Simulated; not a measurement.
# Screening in CaSnO3 (Megawite)

How strongly does CaSnO3 (Megawite) screen? Routes: perturbation theory, a sum over states and the RPA step of G0W0.

Method: linear response on LDA, plane waves, PAW.

This is a report of a sequence of runs, with most program output left out.

**1. Set-up**

It takes space group Pnma (No. 62, orthorhombic). The conventional cell has a = 5.681 Å, b = 7.906 Å, c = 5.532 Å, α = 90.00°, β = 90.00°, γ = 90.00°. Ca has 8 O at 2.34 to 2.79 Å nearest. Nearest to Sn lie 6 O at 2.06 Å. O has 2 Sn at 2.06 Å and 2 Ca at 2.34 to 2.41 Å nearest. O has 2 Sn at 2.06 Å and 3 Ca at 2.36 to 2.79 Å nearest. Farther neighbours and most contacts between anions are not listed.

The cell and positions come from the Crystallography Open Database and are kept as given unless a step says otherwise. The default PAW set here is soft_2. Its files were made with PBE.

**2. Response to a homogeneous field**

The response to a uniform field gives ε∞, a yardstick for the screening that GW builds on its mesh.

This step: dielectric response by perturbation theory, LDA, plane waves, PAW.

File input.yaml:

```yaml
crystal:
  lattice:
    - [5.681, 0.0, 0.0]
    - [0.0, 7.906, 0.0]
    - [0.0, 0.0, 5.532]
  atoms:
    - { symbol: Ca, position: [0.0509, 0.25, 0.9869] }
    - { symbol: Ca, position: [0.9491, 0.75, 0.0131] }
    - { symbol: Ca, position: [0.4491, 0.75, 0.4869] }
    - { symbol: Ca, position: [0.5509, 0.25, 0.5131] }
    - { symbol: Sn, position: [0.5, 0.0, 0.0] }
    - { symbol: Sn, position: [0.5, 0.5, 0.0] }
    - { symbol: Sn, position: [0.0, 0.0, 0.5] }
    - { symbol: Sn, position: [0.0, 0.5, 0.5] }
    - { symbol: O, position: [0.4615, 0.25, 0.0994] }
    - { symbol: O, position: [0.5385, 0.75, 0.9006] }
    - { symbol: O, position: [0.0385, 0.75, 0.5994] }
    - { symbol: O, position: [0.9615, 0.25, 0.4006] }
    - { symbol: O, position: [0.2981, 0.0514, 0.6992] }
    - { symbol: O, position: [0.7019, 0.5514, 0.3008] }
    - { symbol: O, position: [0.2019, 0.9486, 0.1992] }
    - { symbol: O, position: [0.7981, 0.4486, 0.8008] }
    - { symbol: O, position: [0.7019, 0.9486, 0.3008] }
    - { symbol: O, position: [0.2981, 0.4486, 0.6992] }
    - { symbol: O, position: [0.7981, 0.0514, 0.8008] }
    - { symbol: O, position: [0.2019, 0.5514, 0.1992] }
kpoints:
  mp_grid: { grid: [4, 4, 4] }
hamiltonian:
  xc: lda
scf:
  occupations: { method: fixed }
dielectric: {}
```

On the command line:

```sh
$ dft run input.yaml --threads 24 --pin off --max-ram 82944MiB --backend cuda --events-out ev --progress --plain --runs-dir out --devices 1 --max-vram 78GiB
```

Elapsed: 11 s, on 1 × NVIDIA GB200 (shared by 2 runs) with 24 threads of Arm Neoverse V2, shared host; peak memory 4.8 GiB.

Numbers from this step:

```yaml
stated_error_of_eps_infinity: 0.019
```

One over ε∞ averages 0.23, near the quarter of exact exchange in PBE0.

High-frequency dielectric tensor:

```
4.39 0.00 0.00
0.00 4.35 0.00
0.00 0.00 4.37
```

Born effective charge (e), principal values of the symmetric part by kind of site:

```
atom  atoms with these values    low  middle   high   mean
 Ca1                        4   2.32    2.39   2.63   2.45
 Sn5                        4   4.12    4.22   4.32   4.22
  O9                        4  -2.95   -2.01  -1.70  -2.22
 O13                        8  -3.01   -1.89  -1.77  -2.22
```

In full for O9:

```
-1.75  0.00 -0.16
 0.00 -2.95  0.00
-0.08  0.00 -1.96
```

**3. Independent-particle spectrum**

The independent-particle spectrum shows where the oscillator strength lies, before excitons and local fields.

This step: independent-particle optics on LDA, plane waves, PAW.

Edit input.yaml of step 2 so:

```diff
@@ -32,2 +32,4 @@
   occupations: { method: fixed }
-dielectric: {}
+  n_extra_bands: 170
+output:
+  optics: { e_range: [0, 25], de: 0.1, sigma: 0.2 }
```

It took 12 s on 1 × NVIDIA GB200 (shared by 2 runs) with 24 threads; peak memory 5.7 GiB; 85 s of CPU time.

Numbers from this step:

```yaml
eps_infinity_without_local_fields_xx_yy_zz: 4.558, 4.523, 4.573
electrons_in_the_f_sum_xx_yy_zz: 117.5, 117.6, 117.6
bands_in_the_explicit_sum_the_static_value_is_completed_to_all_bands: 254
```

The sum gives ε∞ = 4.56, 4.52 and 4.57 without local fields.

Independent particles, no local fields, Gaussian width 0.2 eV. The ε₂ by photon energy; read off at these points:

```
photon energy (eV)     xx     yy     zz
               2.0      0      0      0
               3.0  0.735  0.846  0.547
               4.0   1.63   1.69   1.85
               5.0   2.03   2.06   2.06
               6.0   2.69   2.36   2.51
               7.0   5.41   4.34   5.37
               7.5   5.35   5.06   6.74
               8.0   5.73   6.36   5.87
               9.0   4.32   4.45   4.02
              10.0   2.97   2.99   3.27
              11.0   2.32   2.41   2.15
              12.0   2.08   2.02   1.99
              13.0   2.48   2.50   2.29
              14.0   1.91   1.86   1.89
              15.0   2.08   1.71   2.09
              16.0   1.50   1.92   1.33
              16.7   1.98   1.71   2.01
              17.0   1.80   1.67   2.09
              18.0   1.11   1.30   1.26
              19.0  0.875  0.822  0.761
              20.0  0.608  0.757  0.665
              21.0  0.646  0.639  0.571
              22.0  0.579  0.554  0.641
              23.0  0.642  0.630  0.657
              24.0  0.668  0.751  0.634
              25.0   1.10   1.23   1.06
```

Independent particles, no local fields, Gaussian width 0.2 eV. Table of loss function by photon energy; read off at these points:

```
photon energy (eV)      xx      yy      zz
              2.00       0       0       0
              2.50  1.6e-4  5.0e-4  3.8e-5
              3.00  0.0208  0.0247  0.0151
              3.50  0.0415  0.0431  0.0398
              4.00  0.0515  0.0545  0.0560
              4.50  0.0599  0.0650  0.0647
              5.00  0.0640  0.0703  0.0679
              5.50  0.0673  0.0740  0.0685
              6.00  0.0755  0.0763  0.0717
              6.50  0.0674  0.0698  0.0660
              7.00   0.106   0.102  0.0846
              7.50   0.129   0.104   0.115
              8.00   0.143   0.131   0.155
              8.50   0.198   0.170   0.210
              9.00   0.221   0.222   0.241
              9.50   0.269   0.263   0.274
             10.00   0.320   0.327   0.293
             10.50   0.322   0.351   0.326
             11.00   0.412   0.394   0.447
             11.50   0.408   0.404   0.378
             12.00   0.383   0.424   0.443
             12.50   0.343   0.377   0.379
             13.00   0.352   0.341   0.353
             13.50   0.418   0.460   0.397
             14.00   0.468   0.501   0.468
             14.50   0.398   0.515   0.425
             15.00   0.466   0.456   0.464
             15.50   0.527   0.405   0.552
             15.90   0.613   0.473   0.683
             16.00   0.638   0.498   0.665
             16.50   0.485   0.519   0.447
             17.00   0.554   0.580   0.465
             17.50   0.722   0.659   0.595
             18.00   0.862   0.747   0.792
             18.50   0.802   0.855   0.918
             18.90    1.05    1.12    1.22
             19.00    1.12    1.11    1.27
             19.10    1.16    1.07    1.28
             19.50    1.21   0.981    1.16
             20.00    1.02   0.934   0.973
             20.50   0.770   0.863   0.875
             21.00   0.688   0.877   0.692
             21.50   0.659   0.634   0.553
             22.00   0.509   0.474   0.530
             22.50   0.481   0.436   0.479
             23.00   0.427   0.372   0.423
             23.50   0.376   0.362   0.408
             24.00   0.329   0.333   0.336
             24.50   0.246   0.256   0.229
             25.00   0.227   0.205   0.215
```

**4. RPA screening from the G0W0 run**

G0W0 replaces the xc potential by the self-energy, built once from these orbitals. Only a window of levels is corrected, while the sums run over the empty bands that the input names.

This step: G0W0 on LDA, plane waves, PAW.

Edit input.yaml of step 3 so:

```diff
@@ -27,3 +27,3 @@
 kpoints:
-  mp_grid: { grid: [4, 4, 4] }
+  mp_grid: { grid: [2, 2, 2] }
 hamiltonian:
@@ -32,4 +32,7 @@
   occupations: { method: fixed }
-  n_extra_bands: 170
-output:
-  optics: { e_range: [0, 25], de: 0.1, sigma: 0.2 }
+gw:
+  n_empty_bands: 934
+  ecut_chi: 140.0
+  qp_bands: [v4, c4]
+  qp_kpoints: band_edges
+  screening: { model: contour_deformation }
```

Wall time 11 s (1 × NVIDIA GB200 (shared by 2 runs) with 24 threads); peak memory 2.9 GiB; 34 s of CPU time.

Numbers from this step:

| Quantity | Value |
| --- | --- |
| bands summed | 1018 |
| RPA ε∞ on this mesh (eigenvalues) | 4.365, 4.366, 4.555 |
| plane waves in the screening matrix | 943 |
| G0W0 gap on the mesh | 4.135 eV |
| k of the valence top | -0.5, 0, -0.5 |
| k of the conduction bottom | 0, 0, 0 |
| starting gap on the mesh | 2.523 eV |
| least direct G0W0 gap on the computed points | 4.228 eV |

The gap on the mesh goes from 2.52 eV to 4.13 eV, a correction of +1.61 eV. Between the two edge states, bare exchange in place of the xc potential would open the gap by 9.21 eV, and correlation takes back 7.60 eV.

Mean over the mesh in bins of 0.25 1/Å. The static inverse dielectric function, diagonal by length of q+G:

```
length of q+G (Å⁻¹)  static inverse dielectric function, diagonal
               0.51                                         0.284
               0.73                                         0.329
               1.00                                         0.389
               1.28                                         0.456
               1.48                                         0.502
               1.74                                         0.560
               2.01                                         0.619
               2.28                                         0.668
               2.51                                         0.709
               2.77                                         0.748
               3.00                                         0.778
               3.25                                         0.807
               3.50                                         0.831
               3.74                                         0.851
               4.01                                         0.871
               4.26                                         0.887
               4.51                                         0.902
               4.75                                         0.916
               5.00                                         0.928
               5.25                                         0.939
               5.50                                         0.949
               5.75                                         0.957
               5.97                                         0.964
```

**5. The values together**

Times are wall times on 1 × NVIDIA GB200 (shared by 2 runs) with 24 threads of Arm Neoverse V2, shared host, good to a factor of about two.

```
                                          method                            mesh  ε∞, low  middle  high  mean  time
perturbation theory (local fields and xc kernel)  4×4×4 (response on 144 points)     4.35    4.37  4.39  4.37  11 s
               sum over states (no local fields)                           4×4×4     4.52    4.56  4.57  4.55  12 s
           RPA with local fields, on the GW mesh                           2×2×2     4.36    4.37  4.55  4.43  11 s
```

**6. What came out**

| Quantity | Value |
| --- | --- |
| perturbation theory (local fields and xc kernel) | 4.35, 4.37, 4.39 |
| sum over states (no local fields) | 4.52, 4.56, 4.57 |
| RPA with local fields, on the GW mesh | 4.36, 4.37, 4.55 |

What this shows: Mean Born effective charge: Ca1 2.45, Sn5 4.22, O9 -2.22, O13 -2.22 e. The ε₂ (xx) has its highest peak at 8.1 eV. The most distinct maxima of the loss function (xx) lie at 16.0 and 19.5 eV, the highest at 19.5 eV. The sum without local fields gives 4.55 in the mean against 4.37 by perturbation theory; local fields lower ε∞ and the xc kernel gives part of it back, though the sum also carries the error of its own mesh. The RPA values on the 2×2×2 mesh average 1.01 times those of perturbation theory (means 4.43 and 4.37). Without the xc kernel RPA should lie a little lower; it lies higher here. Perturbation theory sums its response on a denser mesh of its own, so the coarser sum of the GW run is the likely cause. LDA usually puts the gap too low, which tends to raise ε∞. Ions are clamped, so the lattice part of the static constant is not in these numbers.

[Paths, hosts, dates, memory and timing lines, banners, echoed tables and standing remarks are left out of the program output.]

[Logs are printed without paths, hosts, clocks, repeated set-up lines and the standing remarks that a program may print on its own settings, such as how far it seeks lower states.]

[Runs of the session that timed out or met a known fault of the program may be left out.]

[Cells called generated may have been cut or substituted from an entry of the Crystallography Open Database or the Materials Project.]

[Hosts, paths, dates, database ids (printed as entryN), source tags and the programs' standing remarks are cut or masked in the printed files.]
